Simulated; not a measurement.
**Charge state −1 of Cd_Al in AlN (F-43m)**

Aim: the structure, spin and electronic states of Cd_Al in AlN (F-43m) with charge −1. The model is a cell of 54 host atoms with 1 Al taken out and 1 Cd put in.

Program: an electronic-structure code. Level of theory: plane-wave PAW DFT, r2SCAN; relaxation and single points of a defect supercell at fixed charge in a uniform background. Results are calculated unless marked as measured.

**1. The starting structure**

The cell holds 54 atoms: 26 Al, 27 N and 1 Cd. Its edges and angles: a = 9.269 Å, b = 9.269 Å, c = 9.269 Å, α = 60.0°, β = 60.0°, γ = 60.0°. It derives from AlN (space group F-43m). Nearest the centre at fractional (0.333, 0.667, 0.667): Cd35 at 0.00 Å, N34 at 1.89 Å, N30 at 1.89 Å, N18 at 1.89 Å, N36 at 1.89 Å, Al23 at 3.09 Å, Al31 at 3.09 Å, Al5 at 3.09 Å. The cell carries charge −1.

Structure file:

```xyz
54
Lattice="0.0000 6.5542 6.5542 6.5542 0.0000 6.5542 6.5542 6.5542 0.0000" Properties=species:S:1:pos:R:3 pbc="T T T"
Al    0.0000    0.0000    0.0000
N     1.0924    1.0924    1.0924
Al    2.1847    2.1847    0.0000
N     3.2771    3.2771    1.0924
Al    4.3695    4.3695    0.0000
N     5.4618    5.4618    1.0924
Al    2.1847    0.0000    2.1847
N     3.2771    1.0924    3.2771
Al    4.3695    2.1847    2.1847
N     5.4618    3.2771    3.2771
Al    6.5542    4.3695    2.1847
N     7.6466    5.4618    3.2771
Al    4.3695    0.0000    4.3695
N     5.4618    1.0924    5.4618
Al    6.5542    2.1847    4.3695
N     7.6466    3.2771    5.4618
Al    8.7389    4.3695    4.3695
N     9.8313    5.4618    5.4618
Al    0.0000    2.1847    2.1847
N     1.0924    3.2771    3.2771
Al    2.1847    4.3695    2.1847
N     3.2771    5.4618    3.2771
Al    4.3695    6.5542    2.1847
N     5.4618    7.6466    3.2771
Al    2.1847    2.1847    4.3695
N     3.2771    3.2771    5.4618
Al    4.3695    4.3695    4.3695
N     5.4618    5.4618    5.4618
Al    6.5542    6.5542    4.3695
N     7.6466    7.6466    5.4618
Al    4.3695    2.1847    6.5542
N     5.4618    3.2771    7.6466
Al    6.5542    4.3695    6.5542
N     7.6466    5.4618    7.6466
Cd    8.7389    6.5542    6.5542
N     9.8313    7.6466    7.6466
Al    0.0000    4.3695    4.3695
N     1.0924    5.4618    5.4618
Al    2.1847    6.5542    4.3695
N     3.2771    7.6466    5.4618
Al    4.3695    8.7389    4.3695
N     5.4618    9.8313    5.4618
Al    2.1847    4.3695    6.5542
N     3.2771    5.4618    7.6466
Al    4.3695    6.5542    6.5542
N     5.4618    7.6466    7.6466
Al    6.5542    8.7389    6.5542
N     7.6466    9.8313    7.6466
Al    4.3695    4.3695    8.7389
N     5.4618    5.4618    9.8313
Al    6.5542    6.5542    8.7389
N     7.6466    7.6466    9.8313
Al    8.7389    8.7389    8.7389
N     9.8313    9.8313    9.8313
```

The host's dielectric constants go in as inputs: 4.64 for the electrons alone, 8.51 with the ions, computed on the host (DFPT, PBEsol, on the r2SCAN cell), and a cell off the functional's own equilibrium shifts the ionic part.

The cell's shortest repeat is 9.3 Å.

**2. Relaxation, r2SCAN**

Each atom starts 0.05 Å or so off its site in a random direction: a symmetric start keeps its symmetry, and would miss off-centre moves and Jahn–Teller distortions. Forces are taken at one point at (¼, ¼, ¼). The cell holds 1 electron more than the neutral one, with a uniform background that keeps it neutral on the whole.

The input, qm1.relax/input.yaml:

```yaml
crystal:
  lattice:
    - [0.0, 6.55418986, 6.55418986]
    - [6.55418986, 0.0, 6.55418986]
    - [6.55418986, 6.55418986, 0.0]
  atoms:
    - { symbol: Al, position: [0.0, 0.0, 0.0] }
    - { symbol: "N", position: [0.08333333, 0.08333333, 0.08333333] }
    - { symbol: Al, position: [0.0, 0.0, 0.33333333] }
    - { symbol: "N", position: [0.08333333, 0.08333333, 0.41666667] }
    - { symbol: Al, position: [0.0, 0.0, 0.66666667] }
    - { symbol: "N", position: [0.08333333, 0.08333333, 0.75] }
    - { symbol: Al, position: [0.0, 0.33333333, 0.0] }
    - { symbol: "N", position: [0.08333333, 0.41666667, 0.08333333] }
    - { symbol: Al, position: [0.0, 0.33333333, 0.33333333] }
    - { symbol: "N", position: [0.08333333, 0.41666667, 0.41666667] }
    - { symbol: Al, position: [0.0, 0.33333333, 0.66666667] }
    - { symbol: "N", position: [0.08333333, 0.41666667, 0.75] }
    - { symbol: Al, position: [0.0, 0.66666667, 0.0] }
    - { symbol: "N", position: [0.08333333, 0.75, 0.08333333] }
    - { symbol: Al, position: [0.0, 0.66666667, 0.33333333] }
    - { symbol: "N", position: [0.08333333, 0.75, 0.41666667] }
    - { symbol: Al, position: [0.0, 0.66666667, 0.66666667] }
    - { symbol: "N", position: [0.08333333, 0.75, 0.75] }
    - { symbol: Al, position: [0.33333333, 0.0, 0.0] }
    - { symbol: "N", position: [0.41666667, 0.08333333, 0.08333333] }
    - { symbol: Al, position: [0.33333333, 0.0, 0.33333333] }
    - { symbol: "N", position: [0.41666667, 0.08333333, 0.41666667] }
    - { symbol: Al, position: [0.33333333, 0.0, 0.66666667] }
    - { symbol: "N", position: [0.41666667, 0.08333333, 0.75] }
    - { symbol: Al, position: [0.33333333, 0.33333333, 0.0] }
    - { symbol: "N", position: [0.41666667, 0.41666667, 0.08333333] }
    - { symbol: Al, position: [0.33333333, 0.33333333, 0.33333333] }
    - { symbol: "N", position: [0.41666667, 0.41666667, 0.41666667] }
    - { symbol: Al, position: [0.33333333, 0.33333333, 0.66666667] }
    - { symbol: "N", position: [0.41666667, 0.41666667, 0.75] }
    - { symbol: Al, position: [0.33333333, 0.66666667, 0.0] }
    - { symbol: "N", position: [0.41666667, 0.75, 0.08333333] }
    - { symbol: Al, position: [0.33333333, 0.66666667, 0.33333333] }
    - { symbol: "N", position: [0.41666667, 0.75, 0.41666667] }
    - { symbol: Cd, position: [0.33333333, 0.66666667, 0.66666667] }
    - { symbol: "N", position: [0.41666667, 0.75, 0.75] }
    - { symbol: Al, position: [0.66666667, 0.0, 0.0] }
    - { symbol: "N", position: [0.75, 0.08333333, 0.08333333] }
    - { symbol: Al, position: [0.66666667, 0.0, 0.33333333] }
    - { symbol: "N", position: [0.75, 0.08333333, 0.41666667] }
    - { symbol: Al, position: [0.66666667, 0.0, 0.66666667] }
    - { symbol: "N", position: [0.75, 0.08333333, 0.75] }
    - { symbol: Al, position: [0.66666667, 0.33333333, 0.0] }
    - { symbol: "N", position: [0.75, 0.41666667, 0.08333333] }
    - { symbol: Al, position: [0.66666667, 0.33333333, 0.33333333] }
    - { symbol: "N", position: [0.75, 0.41666667, 0.41666667] }
    - { symbol: Al, position: [0.66666667, 0.33333333, 0.66666667] }
    - { symbol: "N", position: [0.75, 0.41666667, 0.75] }
    - { symbol: Al, position: [0.66666667, 0.66666667, 0.0] }
    - { symbol: "N", position: [0.75, 0.75, 0.08333333] }
    - { symbol: Al, position: [0.66666667, 0.66666667, 0.33333333] }
    - { symbol: "N", position: [0.75, 0.75, 0.41666667] }
    - { symbol: Al, position: [0.66666667, 0.66666667, 0.66666667] }
    - { symbol: "N", position: [0.75, 0.75, 0.75] }
  host:
    repeats: [3, 3, 3]
    atoms:
      - { symbol: Al, position: [0.0, 0.0, 0.0] }
      - { symbol: "N", position: [0.25, 0.25, 0.25] }
total_charge: -1
basis:
  ecutwfc: 500
  xc_grid: 2
hamiltonian:
  xc: r2scan
  pseudopotentials: { kind: paw, paw: { folder: soft_1 } }
kpoints:
  mp_grid: { grid: [1, 1, 1], shift: [0.25, 0.25, 0.25] }
scf:
  occupations: { method: fixed }
  max_iter: 100
output:
  forces: true
  charged_corrections:
    epsilon: 4.64
    static_epsilon: 8.51
    defect_position: [0.333333, 0.666667, 0.666667]
relax:
  f_tol: 0.02
  max_steps: 80
  random_displacement: { amplitude: 0.05, seed: 7409 }
checkpoint:
  write: "../qm1.relax.run"
  compress: false
  write_wavefunctions: true
  write_every: 100000
```

The run is started by

```console
$ dft run input.yaml --threads 4 --pin off --max-ram 7536MiB --backend cpu --events-out ev --progress --plain --runs-dir out
```

Numbers of over 12 decimals in the logs are rounded to 6 here.

What it wrote:

```text
[... repeated set-up lines and file paths are left out, and long positions are rounded to six places ...]
Engine: dft, aarch64-unknown-linux-gnu
Pseudopotentials: kind: paw
Pseudopotential: Al, paw, valence charge 3, recommended cutoff 500 eV (meta_gga), soft_1/Al.paw
Pseudopotential: N, paw, valence charge 5, recommended cutoff 500 eV (meta_gga), soft_1/N.paw
Pseudopotential: Cd, paw, valence charge 20, recommended cutoff 500 eV (meta_gga), soft_1/Cd.paw
Functional definition: r2SCAN
  parameter k0 = 0.174
  parameter k1 = 0.065
  parameter a1 = 4.9479
  exchange = r2scan_x(k0 = k0, k1 = k1, a1 = a1)
  correlation = r2scan_c
Crystal: 54 atoms, lattice volume = 563.102 Å³
Basis set: ecut = 500 eV, 14331 PW (Γ), exchange–correlation on 144×144×144 points (8 copies of the dense FFT grid, shifted against one another)
Bands: 171, of which v1, the nominal top of the filled ones, is band 117 counted from 1 (116 counted from 0)
Symmetry: 1 space group operations
k-points: 1
Non-local potential: Al, projectors of the file, l = 0: 2, l = 1: 2, l = 2: 1
Non-local potential: N, projectors of the file, l = 0: 2, l = 1: 2, l = 2: 1
Non-local potential: Cd, projectors of the file, l = 0: 3, l = 1: 2, l = 2: 2, l = 3: 1
PAW form: soft (Blöchl's): semilocal exchange-correlation on the pseudo side does not see the compensation charge
PAW frozen core: Al, regenerated for the run's functional (the file was generated under x = pbe(κ = 0.804, μ = 0.219515), c = pbe(β = 0.066725))
PAW frozen core: N, regenerated for the run's functional (the file was generated under x = pbe(κ = 0.804, μ = 0.219515), c = pbe(β = 0.066725))
PAW frozen core: Cd, regenerated for the run's functional (the file was generated under x = pbe(κ = 0.804, μ = 0.219515), c = pbe(β = 0.066725))
PAW one-centre angular grid: Al, 302 points (default); XC on 160 Gauss nodes
PAW one-centre angular grid: N, 302 points (default); XC on 160 Gauss nodes
PAW one-centre angular grid: Cd, 590 points (default); XC on 160 Gauss nodes
Initial density: superposition of atomic densities (chi_scale 0.1, normalization cell, long waves kept (reshape's long-wave potential 0.37 eV rms))
Initial wavefunctions: pseudopotential atomic-orbital guess
Functional: x = r2scan, c = r2scan; τ floored in thin density (d = 2e-4 eV/Å³)
SCF iter   1: F=—  HF=-32801.484244 eV  |F-HF|=—  |Δ(HF+E_count)|=         —  Δρ=1.32e-1  dr2=1.25e2  dr2_τ=1.45e1  ethr=3.10e-3  ⟨swp⟩=5.0  Hψ=550  notcnv=0  defer=50
preconditioner: auto → Resta (q_TF=auto, 2.357 Å⁻¹)  ε∞=3.3  [insulator: Δε(μ)=5.529 eV  Ē_g=15.416 eV  n_scr=136 (ndim 8)  ℏωp=23.5 eV  f_vac=0.000  ε∞_Penn≈3.3]
SCF iter   2: F=—  HF=-32771.438503 eV  |F-HF|=—  |Δ(HF+E_count)|=    3.00e1  Δρ=4.72e-2  dr2=9.45e0  dr2_τ=2.55e0  ethr=3.10e-3  ⟨swp⟩=4.0  Hψ=374  notcnv=0  defer=50
SCF iter   3: F=—  HF=-32773.731800 eV  |F-HF|=—  |Δ(HF+E_count)|=    2.29e0  Δρ=2.38e-2  dr2=2.13e0  dr2_τ=1.15e-1  ethr=3.10e-3  ⟨swp⟩=3.0  Hψ=284  notcnv=0  defer=50
SCF iter   4: F=—  HF=-32774.008642 eV  |F-HF|=—  |Δ(HF+E_count)|=   2.77e-1  Δρ=2.77e-3  dr2=3.31e-2  dr2_τ=4.69e-3  ethr=9.09e-4  ⟨swp⟩=3.0  Hψ=241  notcnv=0  defer=50
SCF iter   5: F=—  HF=-32774.007875 eV  |F-HF|=—  |Δ(HF+E_count)|=   7.67e-4  Δρ=1.05e-3  dr2=5.10e-3  dr2_τ=5.41e-4  ethr=1.42e-5  ⟨swp⟩=2.0  Hψ=298  notcnv=0  defer=52
SCF iter   6: F=—  HF=-32774.007272 eV  |F-HF|=—  |Δ(HF+E_count)|=   6.03e-4  Δρ=2.47e-4  dr2=3.47e-4  dr2_τ=2.35e-5  ethr=2.18e-6  ⟨swp⟩=2.0  Hψ=240  notcnv=0  defer=52
SCF iter   7: F=—  HF=-32774.007359 eV  |F-HF|=—  |Δ(HF+E_count)|=   8.72e-5  Δρ=5.61e-5  dr2=1.52e-5  dr2_τ=2.05e-6  ethr=1.48e-7  ⟨swp⟩=2.0  Hψ=235  notcnv=0  defer=52
SCF iter   8: F=-32774.007358 eV  HF=-32774.007361 eV  |F-HF|=3.03e-6  |Δ(HF+E_count)|=   2.28e-6  Δρ=2.81e-5  dr2=4.32e-6  dr2_τ=5.10e-7  ethr=4.27e-9  ⟨swp⟩=4.0  Hψ=495  notcnv=0
SCF 1 converged in 8 iterations: F = -32774.007358 eV  dr2 = 4.32e-6
  greatest PAW one-centre occupation: 1.002 electrons in one spin orbital (limit 2), on the Cd atom at site 34 (counted from 0), in its partial waves of l = 0
relax step   1: F+E_penalty+E_count = -32774.00735798 eV  Δ(F+E_penalty+E_count) = +0.000e0 eV  max|allowed force component| = 6.368e0 eV/Å  Δτ_max = 0.0000 Å  (8 SCF iters, dr2 threshold 1.00e-5 eV, accepted)
[... the SCF cycles and remarks between the steps are left out from here to the last step ...]
relax step   2: F+E_penalty+E_count = -32778.26526230 eV  Δ(F+E_penalty+E_count) = -4.258e0 eV  max|allowed force component| = 1.783e0 eV/Å  Δτ_max = 0.1979 Å  (6 SCF iters, dr2 threshold 1.00e-4 eV, accepted)
relax step   3: F+E_penalty+E_count = -32778.96204410 eV  Δ(F+E_penalty+E_count) = -6.968e-1 eV  max|allowed force component| = 5.798e-1 eV/Å  Δτ_max = 0.0510 Å  (5 SCF iters, dr2 threshold 1.00e-4 eV, accepted)
relax step   4: F+E_penalty+E_count = -32779.04046817 eV  Δ(F+E_penalty+E_count) = -7.842e-2 eV  max|allowed force component| = 3.765e-2 eV/Å  Δτ_max = 0.0525 Å  (5 SCF iters, dr2 threshold 2.64e-5 eV, accepted)
relax step   5: F+E_penalty+E_count = -32779.04080071 eV  Δ(F+E_penalty+E_count) = -3.325e-4 eV  max|allowed force component| = 2.830e-2 eV/Å  Δτ_max = 0.0083 Å  (6 SCF iters, accepted)
SCF iter   1: F=—  HF=-32779.040946 eV  |F-HF|=—  |Δ(HF+E_count)|=         —  Δρ=1.57e-4  dr2=1.20e-4  dr2_τ=1.00e-3  ethr=5.58e-7  ⟨swp⟩=5.0  Hψ=343  notcnv=0  defer=51
SCF iter   2: F=—  HF=-32779.041140 eV  |F-HF|=—  |Δ(HF+E_count)|=   1.95e-4  Δρ=7.08e-5  dr2=2.40e-5  dr2_τ=1.56e-6  ethr=5.13e-8  ⟨swp⟩=2.0  Hψ=296  notcnv=0  defer=50
SCF iter   3: F=—  HF=-32779.040922 eV  |F-HF|=—  |Δ(HF+E_count)|=   2.18e-4  Δρ=2.25e-5  dr2=2.02e-6  dr2_τ=4.02e-7  ethr=1.02e-8  ⟨swp⟩=2.0  Hψ=238  notcnv=0  defer=50
SCF iter   4: F=—  HF=-32779.040923 eV  |F-HF|=—  |Δ(HF+E_count)|=   4.67e-8  Δρ=7.93e-6  dr2=2.37e-7  dr2_τ=4.68e-8  ethr=8.65e-10  ⟨swp⟩=2.0  Hψ=227  notcnv=0  defer=50
SCF iter   5: F=-32779.040923 eV  HF=-32779.040923 eV  |F-HF|=5.74e-9  |Δ(HF+E_count)|=   3.44e-8  Δρ=2.61e-6  dr2=2.49e-8  dr2_τ=2.69e-9  ethr=4.27e-11  ⟨swp⟩=4.0  Hψ=493  notcnv=0
SCF 6 converged in 5 iterations: F = -32779.040923 eV  dr2 = 2.49e-8
relax step   6: F+E_penalty+E_count = -32779.04092257 eV  Δ(F+E_penalty+E_count) = -1.219e-4 eV  max|allowed force component| = 3.518e-3 eV/Å  Δτ_max = 0.0036 Å  (5 SCF iters, accepted)
NSCF: frozen V_eff on 1 k-points
the band table was solved once a step of the walk had ended and its energy, with any forces and stress, was formed, with the checks that follow a solve (960 applications of the Hamiltonian). They found nothing against the state; [...]
iter 1 solved again at ethr=1.06e-11 eV; its pass at ethr=3.10e-3 eV (dr2=2.49e-8 eV) is discarded
SCF iter   1: F=—  HF=-32779.040923 eV  |F-HF|=—  |Δ(HF+E_count)|=         —  Δρ=2.61e-6  dr2=2.49e-8  dr2_τ=2.69e-9  ethr=1.06e-11  ⟨swp⟩=1.0  Hψ=476  notcnv=0
SCF iter   2: F=-32779.040923 eV  HF=-32779.040923 eV  |F-HF|=3.31e-9  |Δ(HF+E_count)|=   5.54e-9  Δρ=1.48e-6  dr2=8.70e-9  dr2_τ=4.23e-10  ethr=1.06e-11  ⟨swp⟩=3.0  Hψ=382  notcnv=0
SCF 7 converged in 2 iterations: F = -32779.040923 eV  dr2 = 8.70e-9
NSCF: frozen V_eff on 1 k-points
the band table was solved once a step of the walk had ended and its energy, with any forces and stress, was formed, with the checks that follow a solve (662 applications of the Hamiltonian). They found nothing against the state; [...]
SCF converged after 2 iterations
Free energy (F): -32779.040923 eV
Harris-Foulkes:  -32779.040923 eV  (|F-HF|=3.31e-9)
Internal energy: -32779.040923 eV  (E = F + TS)
E sigma→0 (E₀):  -32779.040923 eV
Fermi energy:    7.929723 eV
--- Per-component energies (eV) ---
  E_band       = -115.422300
  E_kinetic    = 4710.511334
  E_local      = -10464.608034  (includes V_loc(G=0)·N_el)
  E_nonlocal   = 1293.057211
  E_hartree    = 4394.407323
  E_xc         = -2726.333124
  E_vxc        = -3385.373274  (∫ρ·V_xc dr)
  E_paw        = -19983.633463  (= ΣΔE_a)
  E_vpaw       = -1241.568672  (= ΣTr[D̂ρ^β])
  E_aug_tail   = -0.000212  (compensation charges beyond the density's cutoff)
  E_vtau       = 183.744333  (kinetic-family band-sum trace: ∫τ·v_τ [+ j·A + Jᵃ·Aᵃ] dr)
  E_ewald      = -9999.516132
  E_core_change = -2.925825  (= ΣΔE_core)
  E_smearing   = -0.000000  (= −TS)
  E_closure    = -0.000000  (closes the sum)
  E_deformation_potential = -17.470393  (in the stress; not in F)
  Σ components = -32779.040923   (vs F -32779.040923, Δ=0.00e0)
--- Forces (eV/Å), atoms counted from 1 ---
  atom   1  Al    -0.00291728     0.00027013     0.00003596
  atom   2  N     -0.00011880    -0.00044346    -0.00012179
  [... 2 atoms left out ...]
  atom   5  Al     0.00022093     0.00002619     0.00048778
  [... 7 atoms left out ...]
  atom  13  Al     0.00002566    -0.00000173     0.00026445
  [... 4 atoms left out ...]
  atom  18  N     -0.00019887     0.00007350    -0.00003999
  [... 4 atoms left out ...]
  atom  23  Al     0.00004298     0.00074389     0.00023002
  [... 6 atoms left out ...]
  atom  30  N     -0.00060590     0.00004926    -0.00025219
  atom  31  Al    -0.00013643     0.00063531     0.00002117
  [... 2 atoms left out ...]
  atom  34  N      0.00008879    -0.00018908    -0.00051814
  atom  35  Cd     0.00336856     0.00210515     0.00273221
  atom  36  N     -0.00151735    -0.00203423    -0.00151815
  [... 16 atoms left out ...]
  atom  53  Al     0.00024895     0.00034247     0.00034880
  [... 1 atom left out ...]
  max |Σ_I F_I| component: 7.52e-3 eV/Å
--- Charged-cell corrections in eV (Makov–Payne, q = -1.000 e, ε = 8.510) ---
  F (periodic)     = -32779.040923  (uncorrected; the corrections below are reported, never added to it)
  E_corr1          = +0.295917  (monopole, q²α_M/2εL)
  F Makov-Payne    = -32778.745006  (F + E_corr1; no measured alignment; for a localised charge, not one spread in a band: unchecked)
  no potential alignment in this run, which stands beside a crystal: run the host's input off dft write-host-input, and read the two finished runs by dft place-levels (neither reads a slab, a wire or a sheet, whose cell leaves a vacuum)
--- Band table (eV) ---
  k-point 0: bands = ["-95.4298", "-55.5935", "-55.5935", "-55.5933", [... 163 left out ...] "18.4638", "18.5716", "19.0500", "19.1682"]
--- Relaxed structure (6 steps of the walk, 6 accepted, 0 SCFs on fresh bases) ---
  F+E_penalty+E_count = -32779.04092257 eV   max|allowed force component| = 3.518e-3 eV/Å
  atoms:
    - { symbol: Al, position: [0.000992, -0.000760, -0.000360] }
    - { symbol: N, position: [0.084163, 0.083245, 0.083649] }
    [... 2 atoms left out ...]
    - { symbol: Al, position: [-0.002247, 0.000200, 0.667859] }
    [... 7 atoms left out ...]
    - { symbol: Al, position: [-0.002247, 0.667455, 0.000603] }
    [... 4 atoms left out ...]
    - { symbol: N, position: [0.051949, 0.760266, 0.760668] }
    [... 4 atoms left out ...]
    - { symbol: Al, position: [0.334939, 0.000833, 0.667865] }
    [... 6 atoms left out ...]
    - { symbol: N, position: [0.427734, 0.384500, 0.760667] }
    - { symbol: Al, position: [0.334941, 0.667465, 0.001232] }
    [... 2 atoms left out ...]
    - { symbol: N, position: [0.427743, 0.760268, 0.384885] }
    - { symbol: Cd, position: [0.334689, 0.667229, 0.667621] }
    - { symbol: N, position: [0.428902, 0.761424, 0.761827] }
    [... 16 atoms left out ...]
    - { symbol: Al, position: [0.668307, 0.667463, 0.667862] }
    [... 1 atom left out ...]
```

Run time: 54 s. Hardware: 4 threads of Arm Neoverse V1, shared host; peak memory 1.2 GiB.

Step by step:

| step | energy less that of the first step (eV) | largest force component (eV/Å) |
| --- | --- | --- |
| 1 | 0.0000 | 6.3676 |
| 2 | -4.2579 | 1.7830 |
| 3 | -4.9547 | 0.5798 |
| 4 | -5.0331 | 0.0376 |
| 5 | -5.0334 | 0.0283 |
| 6 | -5.0336 | 0.0035 |

The atoms that moved most (Å, from the sites as typed, ahead of the random displacement, the mean shift of all atoms taken out):

| atom | dx | dy | dz | length |
| --- | --- | --- | --- | --- |
| N36 | 0.152 | 0.152 | 0.152 | 0.263 |
| N18 | 0.137 | -0.142 | -0.142 | 0.242 |
| N34 | -0.142 | -0.142 | 0.137 | 0.242 |
| N30 | -0.141 | 0.137 | -0.142 | 0.242 |
| Al5 | 0.009 | -0.013 | -0.017 | 0.023 |
| Al13 | 0.009 | -0.017 | -0.013 | 0.023 |
| Al51 | -0.013 | -0.017 | 0.009 | 0.023 |
| Al21 | -0.017 | -0.013 | 0.009 | 0.023 |

The largest force component ends at 0.0035 eV/Å, within the tolerance of 0.02 eV/Å. The energy fell by 5.03 eV, counted from the randomly displaced start.

Neighbours of Cd35 at the end:

| atom | distance (Å) |
| --- | --- |
| N36 | 2.139 |
| N30 | 2.140 |
| N34 | 2.140 |
| N18 | 2.140 |
| Al23 | 3.094 |
| Al31 | 3.095 |
| Al53 | 3.095 |
| Al21 | 3.105 |
| Al5 | 3.105 |
| Al25 | 3.105 |
| Al47 | 3.105 |
| Al51 | 3.105 |
| Al13 | 3.105 |
| Al29 | 3.122 |
| Al33 | 3.122 |
| Al17 | 3.122 |

(Continued in part 2 of 2.)

[Logs are printed without paths, hosts, clocks, repeated set-up lines and the standing remarks that a program may print on its own settings, such as how far it seeks lower states.]

[Hosts, paths, dates, database ids (printed as entryN), source tags and the programs' standing remarks are cut or masked in the printed files.]

[A defect's name tells the site on which it was built; relaxed atoms can leave that site.]

[For some hosts the program warned that the k-mesh of the response run may be too coarse for force constants and the static dielectric constant; such warnings are not shown here.]
